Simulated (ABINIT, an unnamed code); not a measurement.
# A GW chain in ABINIT: AlGaN2 (P3m1), part 2 of 3

Aim: the G0W0 gap of AlGaN2 (P3m1) on LDA, step by step.

ABINIT 10.8.3.22 (patched build); LDA and many-body steps on it, plane waves. Known limits of the many-body steps: not at the basis limit; exchange with frozen shells missing; no spin-orbit coupling; coarse k mesh.

So far. Step 2 (Ground state): The gap is direct, at Γ.

### Step 3. Bands along the symmetry lines

Level of this step: DFT, LDA, plane waves, norm-conserving pseudopotentials (ABINIT).

Levels along a band path, at the cheap level, show where the edges lie and whether the meshes to come will hold them.

Contents of run.abi:

```
acell 3*1.0 Angstrom
rprim 
  3.145282644058 -0.000000000015 0.000000000000
  -1.572641322016 2.723894671844 0.000000000000
  0.000000000000 0.000000000000 5.096893730000
ntypat 3
znucl 13 31 7
natom 4
typat 1 2 3 3
xred 
  0.000000000000 0.000000000000 0.999263770000
  0.666666666667 0.333333333333 0.497174210000
  0.666666666667 0.333333333333 0.111803640000
  0.000000000000 0.000000000000 0.628158390000
pp_dirpath "pseudos"
pseudos "Al.upf, Ga.upf, N.upf"
ecut 36
iscf -2
irdden 1
kptopt 0
nkpt 75
kpt 
  0.00000000 0.00000000 0.00000000
  0.06250000 0.00000000 0.00000000
  0.12500000 0.00000000 0.00000000
  0.18750000 0.00000000 0.00000000
  0.25000000 0.00000000 0.00000000
  0.31250000 0.00000000 0.00000000
  0.37500000 0.00000000 0.00000000
  0.43750000 0.00000000 0.00000000
  0.50000000 0.00000000 0.00000000
  0.47916667 0.04166667 0.00000000
  0.45833333 0.08333333 0.00000000
  0.43750000 0.12500000 0.00000000
  0.41666666 0.16666666 0.00000000
  0.39583333 0.20833333 0.00000000
  0.37500000 0.25000000 0.00000000
  0.35416666 0.29166666 0.00000000
  0.33333333 0.33333333 0.00000000
  0.29166666 0.29166666 0.00000000
  0.25000000 0.25000000 0.00000000
  0.20833333 0.20833333 0.00000000
  0.16666666 0.16666666 0.00000000
  0.12500000 0.12500000 0.00000000
  0.08333333 0.08333333 0.00000000
  0.04166667 0.04166667 0.00000000
  0.00000000 0.00000000 0.00000000
  0.00000000 0.00000000 0.06250000
  0.00000000 0.00000000 0.12500000
  0.00000000 0.00000000 0.18750000
  0.00000000 0.00000000 0.25000000
  0.00000000 0.00000000 0.31250000
  0.00000000 0.00000000 0.37500000
  0.00000000 0.00000000 0.43750000
  0.00000000 0.00000000 0.50000000
  0.06250000 0.00000000 0.50000000
  0.12500000 0.00000000 0.50000000
  0.18750000 0.00000000 0.50000000
  0.25000000 0.00000000 0.50000000
  0.31250000 0.00000000 0.50000000
  0.37500000 0.00000000 0.50000000
  0.43750000 0.00000000 0.50000000
  0.50000000 0.00000000 0.50000000
  0.47916667 0.04166667 0.50000000
  0.45833333 0.08333333 0.50000000
  0.43750000 0.12500000 0.50000000
  0.41666666 0.16666666 0.50000000
  0.39583333 0.20833333 0.50000000
  0.37500000 0.25000000 0.50000000
  0.35416666 0.29166666 0.50000000
  0.33333333 0.33333333 0.50000000
  0.29166666 0.29166666 0.50000000
  0.25000000 0.25000000 0.50000000
  0.20833333 0.20833333 0.50000000
  0.16666666 0.16666666 0.50000000
  0.12500000 0.12500000 0.50000000
  0.08333333 0.08333333 0.50000000
  0.04166667 0.04166667 0.50000000
  0.00000000 0.00000000 0.50000000
  0.50000000 0.00000000 0.50000000
  0.50000000 0.00000000 0.43750000
  0.50000000 0.00000000 0.37500000
  0.50000000 0.00000000 0.31250000
  0.50000000 0.00000000 0.25000000
  0.50000000 0.00000000 0.18750000
  0.50000000 0.00000000 0.12500000
  0.50000000 0.00000000 0.06250000
  0.50000000 0.00000000 0.00000000
  0.33333333 0.33333333 0.50000000
  0.33333333 0.33333333 0.43750000
  0.33333333 0.33333333 0.37500000
  0.33333333 0.33333333 0.31250000
  0.33333333 0.33333333 0.25000000
  0.33333333 0.33333333 0.18750000
  0.33333333 0.33333333 0.12500000
  0.33333333 0.33333333 0.06250000
  0.33333333 0.33333333 0.00000000
istwfk *1
nband 20
nbdbuf 2
tolwfr 1e-08
nstep 40
prtwf 0
prtvol 0
indata_prefix "in"
outdata_prefix "out"
tmpdata_prefix "tmp"
```

Run with:

```bash
> abinit run.abi > log
```

Numbers of over 12 decimals in the logs are rounded to 6 here.

What it wrote:

```text
.Version 10.8.3.22 of ABINIT. v10.8.2 released Aug 2026.

 Symmetries : space group P3 m 1 (#156); Bravais hP (primitive hexag.)
[... echo of the input left out ...]
== DATASET  1 ==================================================================
-   mpi_nproc: 1, omp_nthreads: -1 (-1 if OMP is not activated)

--- !DatasetInfo
iteration_state: {dtset: 1, }
dimensions: {natom: 4, nkpt: 75, mband: 20, nsppol: 1, nspinor: 1, nspden: 1, mpw: 3066, }
cutoff_energies: {ecut:  36.0, pawecutdg:  -1.0, }
electrons: {nelect:   2.60000000E+01, charge:   0.00000000E+00, occopt:   1.00000000E+00, tsmear:   1.00000000E-02, }

 Real(R)+Recip(G) space primitive vectors, cartesian coordinates (Bohr,Bohr^-1):
 R(1)=  5.9437228  0.0000000  0.0000000  G(1)=  0.1682447  0.0971361  0.0000000
 R(2)= -2.9718614  5.1474149  0.0000000  G(2)=  0.0000000  0.1942723  0.0000000
 R(3)=  0.0000000  0.0000000  9.6317332  G(3)=  0.0000000  0.0000000  0.1038235
 Unit cell volume ucvol=  2.9468102E+02 bohr^3
 Angles (23,13,12)=  9.00000000E+01  9.00000000E+01  1.20000000E+02 degrees

 getcut: wavevector=  0.0000  0.0000  0.0000  ngfft=  36  36  54
         ecut(hartree)=     36.000   => boxcut(ratio)=   2.07574

--- Pseudopotential description ------------------------------------------------
- Al Generated using ONCVPSP code by D. R. Hamann
- 13.00000   3.00000  180309                  znucl, zion, pspdat
12 -1012 2 -1 1854                            pspcod,pspxc,lmax,lloc,mmax
     nproj     2     2     2
  pspatm : epsatm=    0.57439143
         --- l  ekb(1:nproj) -->
             0    5.725870    0.726131
             1    6.190420    0.914022
             2   -4.229503   -0.925599
 pspatm: atomic psp has been read  and splines computed

- Ga Generated using ONCVPSP code by D. R. Hamann
- 31.00000  13.00000  180309                  znucl, zion, pspdat
12 -1012 2 -1 1858                            pspcod,pspxc,lmax,lloc,mmax
     nproj     2     2     2
  pspatm : epsatm=   24.58383104
         --- l  ekb(1:nproj) -->
[...]
pspatm: atomic psp has been read  and splines computed

- N Generated using ONCVPSP code by D. R. Hamann
-  7.00000   5.00000  180309                  znucl, zion, pspdat
12 -1012 1 -1 1058                            pspcod,pspxc,lmax,lloc,mmax
     nproj     2     2     0
  pspatm : epsatm=    5.30777321
         --- l  ekb(1:nproj) -->
[...]
pspatm: atomic psp has been read  and splines computed

--------------------------------------------------------------------------------

================================================================================
 prteigrs : about to open file out_EIG
 Non-SCF case, kpt    1 (  0.00000  0.00000  0.00000), residuals and eigenvalues=
  7.79E-09  2.50E-09  1.91E-09  3.33E-09  4.50E-09  9.86E-09  3.61E-09  6.02E-09
  5.44E-09  6.22E-09  4.64E-09  5.79E-09  9.72E-09  3.39E-09  6.26E-09  5.43E-09
[...]
8.70E-09  6.42E-09  9.89E-09  4.21E-05
[...]
6.1112E-01  6.4077E-01
[...]
Non-SCF case, kpt   74 (  0.33333  0.33333  0.06250), residuals and eigenvalues=
[...]
6.0154E-01  6.7109E-01
 Non-SCF case, kpt   75 (  0.33333  0.33333  0.00000), residuals and eigenvalues=
[...]
-2.1596E-01  6.2172E-03  9.2124E-03  4.8602E-02  9.0624E-02  9.9725E-02
  1.0132E-01  3.7774E-01  4.9646E-01  4.9971E-01  5.1695E-01  5.8194E-01
  6.0165E-01  6.7064E-01

--- !ResultsGS
iteration_state: {dtset: 1, }
comment   : Summary of ground state results
lattice_vectors:
- [  5.9437228,  -0.0000000,   0.0000000, ]
- [ -2.9718614,   5.1474149,   0.0000000, ]
- [  0.0000000,   0.0000000,   9.6317332, ]
lattice_lengths: [   5.94372,    5.94372,    9.63173, ]
lattice_angles: [ 90.000,  90.000, 120.000, ] # degrees, (23, 13, 12)
lattice_volume:   2.9468102E+02
convergence: {deltae:  0.000E+00, res2:  0.000E+00, residm:  9.996E-09, diffor:  0.000E+00, }
etotal    :  -9.96157716E+01
entropy   :   0.00000000E+00
fermie    :   1.97749392E-01
cartesian_stress_tensor: null
pressure_GPa: null
xred      :
- [  0.0000E+00,   0.0000E+00,   9.9926E-01, Al]
- [  6.6667E-01,   3.3333E-01,   4.9717E-01, Ga]
- [  6.6667E-01,   3.3333E-01,   1.1180E-01,  N]
- [  0.0000E+00,   0.0000E+00,   6.2816E-01,  N]
cartesian_forces: null
force_length_stats: {min: null, max: null, mean: null, }

 Integrated electronic density in atomic spheres:
 ------------------------------------------------
 Atom  Sphere_radius  Integrated_density
[...]
================================================================================

 ----iterations are completed or convergence reached----

 Mean square residual over all n,k,spin=   55.463E-10; max=  99.958E-10
 reduced coordinates (array xred) for    4 atoms
[...]
0.666666666667      0.333333333333      0.111803640000
       0.000000000000      0.000000000000      0.628158390000

 cartesian coordinates (angstrom) at end:
[...]
length scales=  1.889726125908  1.889726125908  1.889726125908 bohr
              =  1.000000000000  1.000000000000  1.000000000000 angstroms
 prteigrs : about to open file out_EIG
 Eigenvalues (hartree) for nkpt=  75  k points:
 kpt#   1, nband= 20, wtk=  1.00000, kpt=  0.0000  0.0000  0.0000 (reduced coord)
[...]
kpt#   2, nband= 20, wtk=  1.00000, kpt=  0.0625  0.0000  0.0000 (reduced coord)
[...]
kpt#   3, nband= 20, wtk=  1.00000, kpt=  0.1250  0.0000  0.0000 (reduced coord)
[...]
kpt#  74, nband= 20, wtk=  1.00000, kpt=  0.3333  0.3333  0.0625 (reduced coord)
[...]
0.51451    0.57956    0.60154    0.67109
 kpt#  75, nband= 20, wtk=  1.00000, kpt=  0.3333  0.3333  0.0000 (reduced coord)
  -0.33622   -0.30911   -0.28949   -0.28601   -0.28442   -0.24759   -0.21596    0.00622
   0.00921    0.04860    0.09062    0.09973    0.10132    0.37774    0.49646    0.49971
   0.51695    0.58194    0.60165    0.67064

== END DATASET(S) ==============================================================
================================================================================

 -outvars: echo values of variables after computation  --------
            nband          20
             nkpt          75
          spgroup         156
 [... the other variables as echoed above ...]

 Calculation completed.
```

This step gave:

```yaml
gap: 2.921 eV
k_of_the_valence_top: 0, 0, 0
k_of_the_conduction_bottom: 0, 0, 0
least_direct_gap: 2.921 eV
```

The gap is 2.921 eV, as in the run before at this level.

Electronic bands along the path, in eV, zero at the top of the highest filled band:

| point | band 10 | band 11 | band 12 | band 13 | band 14 | band 15 | band 16 | band 17 |
| --- | --- | --- | --- | --- | --- | --- | --- | --- |
| Γ | -1.09 | -0.11 | 0.00 | 0.00 | 2.92 | 5.48 | 9.58 | 10.40 |
| halfway | -2.68 | -1.84 | -0.64 | -0.45 | 5.07 | 6.59 | 7.84 | 8.84 |
| M | -3.88 | -2.46 | -2.11 | -0.86 | 5.13 | 5.78 | 6.71 | 9.63 |
| halfway | -3.72 | -3.35 | -2.21 | -1.74 | 5.34 | 6.79 | 7.41 | 9.02 |
| K | -4.06 | -2.92 | -2.67 | -2.62 | 4.90 | 8.13 | 8.22 | 8.69 |
| halfway | -3.53 | -2.08 | -1.01 | -0.78 | 5.69 | 7.16 | 7.62 | 8.34 |
| Γ | -1.09 | -0.11 | 0.00 | 0.00 | 2.92 | 5.48 | 9.58 | 10.40 |
| halfway | -1.00 | -1.00 | -0.10 | -0.10 | 3.92 | 5.61 | 9.22 | 10.38 |
| A | -0.89 | -0.89 | -0.22 | -0.22 | 4.88 | 5.64 | 8.83 | 9.51 |
| halfway | -2.01 | -1.77 | -1.37 | -1.01 | 5.59 | 5.94 | 7.87 | 9.01 |
| L | -1.95 | -1.84 | -1.64 | -1.43 | 4.46 | 5.02 | 7.66 | 8.93 |
| halfway | -3.08 | -2.99 | -1.43 | -1.21 | 5.31 | 5.93 | 7.93 | 8.84 |
| H | -4.22 | -3.97 | -1.30 | -1.11 | 6.48 | 6.87 | 7.19 | 7.56 |
| halfway | -2.14 | -1.89 | -1.65 | -1.48 | 5.87 | 6.23 | 8.14 | 8.75 |
| A | -0.89 | -0.89 | -0.22 | -0.22 | 4.88 | 5.64 | 8.83 | 9.51 |
| jump to L | -1.95 | -1.84 | -1.64 | -1.43 | 4.46 | 5.02 | 7.66 | 8.93 |
| halfway | -3.02 | -2.27 | -1.53 | -1.14 | 4.48 | 5.53 | 7.60 | 9.12 |
| M | -3.88 | -2.46 | -2.11 | -0.86 | 5.13 | 5.78 | 6.71 | 9.63 |
| jump to H | -4.22 | -3.97 | -1.30 | -1.11 | 6.48 | 6.87 | 7.19 | 7.56 |
| halfway | -4.64 | -3.13 | -1.96 | -1.89 | 5.69 | 7.37 | 7.89 | 8.07 |
| K | -4.06 | -2.92 | -2.67 | -2.62 | 4.90 | 8.13 | 8.22 | 8.69 |

### Step 4. Empty states on the mesh, 3×3×2 mesh, 38 bands

The sums over transitions need many empty states on a uniform mesh; this step solves for them.

Contents of run.abi:

```
acell 3*1.0 Angstrom
rprim 
  3.145282644058 -0.000000000015 0.000000000000
  -1.572641322016 2.723894671844 0.000000000000
  0.000000000000 0.000000000000 5.096893730000
ntypat 3
znucl 13 31 7
natom 4
typat 1 2 3 3
xred 
  0.000000000000 0.000000000000 0.999263770000
  0.666666666667 0.333333333333 0.497174210000
  0.666666666667 0.333333333333 0.111803640000
  0.000000000000 0.000000000000 0.628158390000
pp_dirpath "pseudos"
pseudos "Al.upf, Ga.upf, N.upf"
ecut 36
ngkpt 3 3 2
nshiftk 1
shiftk 0 0 0
kptopt 1
chksymbreak 0
iscf -2
irdden 1
istwfk *1
nband 38
nbdbuf 4
tolwfr 1e-09
nstep 60
prtvol 0
indata_prefix "in"
outdata_prefix "out"
tmpdata_prefix "tmp"
```

Run with:

```bash
> abinit run.abi > log
```

What it wrote:

```text
.Version 10.8.3.22 of ABINIT. v10.8.2 released Aug 2026.

 Symmetries : space group P3 m 1 (#156); Bravais hP (primitive hexag.)
[... echo of the input left out ...]
== DATASET  1 ==================================================================
-   mpi_nproc: 1, omp_nthreads: -1 (-1 if OMP is not activated)

--- !DatasetInfo
iteration_state: {dtset: 1, }
dimensions: {natom: 4, nkpt: 6, mband: 38, nsppol: 1, nspinor: 1, nspden: 1, mpw: 3066, }
cutoff_energies: {ecut:  36.0, pawecutdg:  -1.0, }
electrons: {nelect:   2.60000000E+01, charge:   0.00000000E+00, occopt:   1.00000000E+00, tsmear:   1.00000000E-02, }

 Real(R)+Recip(G) space primitive vectors, cartesian coordinates (Bohr,Bohr^-1):
 R(1)=  5.9437228  0.0000000  0.0000000  G(1)=  0.1682447  0.0971361  0.0000000
 R(2)= -2.9718614  5.1474149  0.0000000  G(2)=  0.0000000  0.1942723  0.0000000
 R(3)=  0.0000000  0.0000000  9.6317332  G(3)=  0.0000000  0.0000000  0.1038235
 Unit cell volume ucvol=  2.9468102E+02 bohr^3
 Angles (23,13,12)=  9.00000000E+01  9.00000000E+01  1.20000000E+02 degrees

 getcut: wavevector=  0.0000  0.0000  0.0000  ngfft=  36  36  54
         ecut(hartree)=     36.000   => boxcut(ratio)=   2.07574

--- Pseudopotential description ------------------------------------------------
- Al Generated using ONCVPSP code by D. R. Hamann
- 13.00000   3.00000  180309                  znucl, zion, pspdat
12 -1012 2 -1 1854                            pspcod,pspxc,lmax,lloc,mmax
     nproj     2     2     2
  pspatm : epsatm=    0.57439143
         --- l  ekb(1:nproj) -->
             0    5.725870    0.726131
             1    6.190420    0.914022
             2   -4.229503   -0.925599
 pspatm: atomic psp has been read  and splines computed

- Ga Generated using ONCVPSP code by D. R. Hamann
- 31.00000  13.00000  180309                  znucl, zion, pspdat
12 -1012 2 -1 1858                            pspcod,pspxc,lmax,lloc,mmax
     nproj     2     2     2
  pspatm : epsatm=   24.58383104
         --- l  ekb(1:nproj) -->
[...]
pspatm: atomic psp has been read  and splines computed

- N Generated using ONCVPSP code by D. R. Hamann
-  7.00000   5.00000  180309                  znucl, zion, pspdat
12 -1012 1 -1 1058                            pspcod,pspxc,lmax,lloc,mmax
     nproj     2     2     0
  pspatm : epsatm=    5.30777321
         --- l  ekb(1:nproj) -->
[...]
pspatm: atomic psp has been read  and splines computed

--------------------------------------------------------------------------------

================================================================================
 prteigrs : about to open file out_EIG
 Non-SCF case, kpt    1 (  0.00000  0.00000  0.00000), residuals and eigenvalues=
  9.11E-10  1.92E-10  2.88E-10  8.59E-10  3.34E-10  8.85E-10  1.75E-10  2.36E-10
  2.75E-10  4.29E-10  2.42E-10  2.68E-10  3.54E-10  4.35E-10  5.89E-10  2.92E-10
  1.88E-10  4.22E-10  1.89E-10  1.62E-10  4.13E-10  2.57E-10  3.37E-10  9.90E-10
[...]
5.51E-10  6.40E-10  8.00E-08  5.59E-09  2.15E-07  9.94E-07
 -3.7211E-01 -3.2898E-01 -2.9329E-01 -2.9329E-01 -2.8342E-01 -2.8342E-01
 -2.4748E-01 -4.6487E-02  1.5754E-01  1.5754E-01  1.9356E-01  1.9775E-01
[...]
1.0508E+00  1.1996E+00  1.1996E+00  1.2171E+00  1.2984E+00  1.3019E+00
  1.3019E+00  1.4238E+00
 prteigrs : prtvol=0 or 1, do not print more k-points.

--- !ResultsGS
iteration_state: {dtset: 1, }
comment   : Summary of ground state results
lattice_vectors:
- [  5.9437228,  -0.0000000,   0.0000000, ]
- [ -2.9718614,   5.1474149,   0.0000000, ]
- [  0.0000000,   0.0000000,   9.6317332, ]
lattice_lengths: [   5.94372,    5.94372,    9.63173, ]
lattice_angles: [ 90.000,  90.000, 120.000, ] # degrees, (23, 13, 12)
lattice_volume:   2.9468102E+02
convergence: {deltae:  0.000E+00, res2:  0.000E+00, residm:  9.984E-10, diffor:  0.000E+00, }
etotal    :  -9.96157716E+01
entropy   :   0.00000000E+00
fermie    :   1.97749392E-01
cartesian_stress_tensor: null
pressure_GPa: null
xred      :
- [  0.0000E+00,   0.0000E+00,   9.9926E-01, Al]
- [  6.6667E-01,   3.3333E-01,   4.9717E-01, Ga]
- [  6.6667E-01,   3.3333E-01,   1.1180E-01,  N]
- [  0.0000E+00,   0.0000E+00,   6.2816E-01,  N]
cartesian_forces: null
force_length_stats: {min: null, max: null, mean: null, }

 Integrated electronic density in atomic spheres:
 ------------------------------------------------
 Atom  Sphere_radius  Integrated_density
[...]
================================================================================

 ----iterations are completed or convergence reached----

 Mean square residual over all n,k,spin=   48.510E-11; max=  99.839E-11
 reduced coordinates (array xred) for    4 atoms
[...]
0.666666666667      0.333333333333      0.111803640000
       0.000000000000      0.000000000000      0.628158390000

 cartesian coordinates (angstrom) at end:
    1      0.000000     0.000000     5.093141
    2      1.572641     0.907965     2.534044
    3      1.572641     0.907965     0.569851
    4      0.000000     0.000000     3.201657
 length scales=  1.889726125908  1.889726125908  1.889726125908 bohr
              =  1.000000000000  1.000000000000  1.000000000000 angstroms
 prteigrs : about to open file out_EIG
 Eigenvalues (hartree) for nkpt=   6  k points:
 kpt#   1, nband= 38, wtk=  0.05556, kpt=  0.0000  0.0000  0.0000 (reduced coord)
[...]
0.58010    0.58010    0.62862    0.64324    0.64324    0.73459    0.74718    0.74718
   0.84156    0.84156    0.87230    0.93739    1.03317    1.05083    1.05083    1.19959
   1.19959    1.21708    1.29836    1.30187    1.30187    1.42375
 prteigrs : prtvol=0 or 1, do not print more k-points.

== END DATASET(S) ==============================================================
================================================================================

 -outvars: echo values of variables after computation  --------
            nband          38
             nkpt           6
          spgroup         156
 [... the other variables as echoed above ...]

 Calculation completed.
```

Numbers from this step:

```yaml
gap: 2.921 eV
k_of_the_valence_top: 0, 0, 0
k_of_the_conduction_bottom: 0, 0, 0
least_direct_gap: 2.921 eV
k_points_computed: 6
lowest_point_of_the_top_converged_band_above_the_valence_top: 26.97 eV
```

On this mesh the gap is 2.921 eV.

(Part 2 of 3 ends here.)

[Paths, hosts, dates, memory and timing lines, banners, echoed tables and standing remarks are left out of the program output.]

[Logs are printed without paths, hosts, clocks, repeated set-up lines and the standing remarks that a program may print on its own settings, such as how far it seeks lower states.]

[Runs of the session that timed out or met a known fault of the program may be left out.]

[Hosts, paths, dates, database ids (printed as entryN), source tags and the programs' standing remarks are cut or masked in the printed files.]

[G0W0 gaps are taken among the corrected bands and points alone; a level outside them can change the order at an edge.]

[Where the unnamed code stands beside ABINIT at settings called matched, ABINIT's density can come from a denser mesh and the files from another edition; pairs whose starting gaps differed by over 0.03 eV were left out, so agreement reads better than it is.]
